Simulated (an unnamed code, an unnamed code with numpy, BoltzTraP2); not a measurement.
## InP: Seebeck coefficient, 300 K against p-type doping, fitted and tested on a withheld row

The database entry behind the starting cell differs from later determinations by our own check (0.1 to 0.3 % short, probably kX units), so it need not match the best structure at ambient conditions.

System: InP, 1 In and 1 P in the cell, space group F-43m. Cell as run: a = 4.144, b = 4.144, c = 4.144 Å, angles 60.0, 60.0, 60.0°, 2 atoms. From the study “Carriers in InP”.

Method: DFT LDA, scalar-relativistic, plane waves, PAW; PAW set soft_1 (unnamed code). Settings shared by all rows: cutoff 420 eV, Gaussian occupations. The valence top is 3-fold degenerate, so holes have several branches whose masses depend on direction. Spin–orbit coupling, left out here, would split a branch off, which lowers the hole density of states and the p-type Seebeck coefficient. Semilocal functionals usually give gaps that are too small, and light masses that are too light along with them. Spin–orbit coupling is left out, which can shift and split bands of the heavier elements. The cell is held at the given size, where this functional leaves a pressure of -1.2 GPa; gaps, masses and elastic constants belong to that cell.

Boltzmann transport in rigid bands with a constant relaxation time, without phonon drag. Mean of the diagonal.

Computed values, one withheld:

```csv
p-type doping (cm⁻³),"Seebeck coefficient, 300 K (μV/K)"
1.000e17,750.6
1.000e18,552.5
3.000e18,458.1
1.000e19,?
3.000e19,263.0
1.000e20,165.3
3.000e20,88.0
1.000e21,43.0
```

**Question.** Fit the rows given and predict the Seebeck coefficient, 300 K at p-type doping = 1.000e19 cm⁻³.

**Law.** For a non-degenerate semiconductor the Seebeck coefficient moves by (k/e) ln 10 = 198 μV/K for each decade of carriers, a straight line in log10 n. Only rows with |S| over 200 μV/K (a picked bound, near the onset of degeneracy) and past any maximum of |S| are used. In symbols, S = c0 + c1 log10 n, with Seebeck coefficient, 300 K in μV/K.

**Fit.** Least squares on 4 rows: the means are 18.2385 for log10 n and 506.05 for the value; the sums about the means are Sxx = 3.18153 and Sxy = -626.407. So c1 = Sxy/Sxx = -196.889 and c0 = 506.05 − c1 × 18.2385 = 4097.

```csv
p-type doping (cm⁻³),log10 n,computed,fit,computed − fit
1.000e17,17,750.6,749.89,0.71
1.000e18,18,552.5,553.00,-0.50
3.000e18,18.477,458.1,459.08,-0.98
3.000e19,19.477,263.0,262.19,0.81
```

The slope is -197 μV/K a decade, 99 % of the non-degenerate 198.

**Prediction.** At p-type doping = 1.000e19 cm⁻³, log10 n = 19, so the law predicts 356.11 μV/K. The computed value is 355.3 μV/K, 0.81 below the prediction (0.2 % of it). The row lies between fitted rows, so this is an interpolation. The miss is about equal to the rms residual of the fit, 0.77.

Wall times in the study that this comes from, which may hold more runs than are used here (unnamed code, LDA, InP, 2 atoms, cutoff 420 eV), all on 4 threads of Arm Neoverse N1, shared host:

| run | k-mesh | dense mesh | wall time |
| --- | --- | --- | --- |
| SCF | 6×6×6 | – | 0.84 s |
| SCF | 10×10×10 | – | 1.9 s |
| SCF, dense-mesh levels and bands, from a saved state | 10×10×10 | 20×20×20 | 8.1 s |
| SCF and states at listed k-points, from a saved state | 10×10×10 | – | 5.3 s |

Each time is that of one step. Some steps read the files of earlier runs, which need not all be listed here.

[Launcher and loader lines and one remark on files are left out of these logs.]

[Logs are printed without paths, hosts, clocks, repeated set-up lines and the standing remarks that a program may print on its own settings, such as how far it seeks lower states.]

[Hosts, paths, dates, database ids (printed as entryN), source tags and the programs' standing remarks are cut or masked in the printed files.]
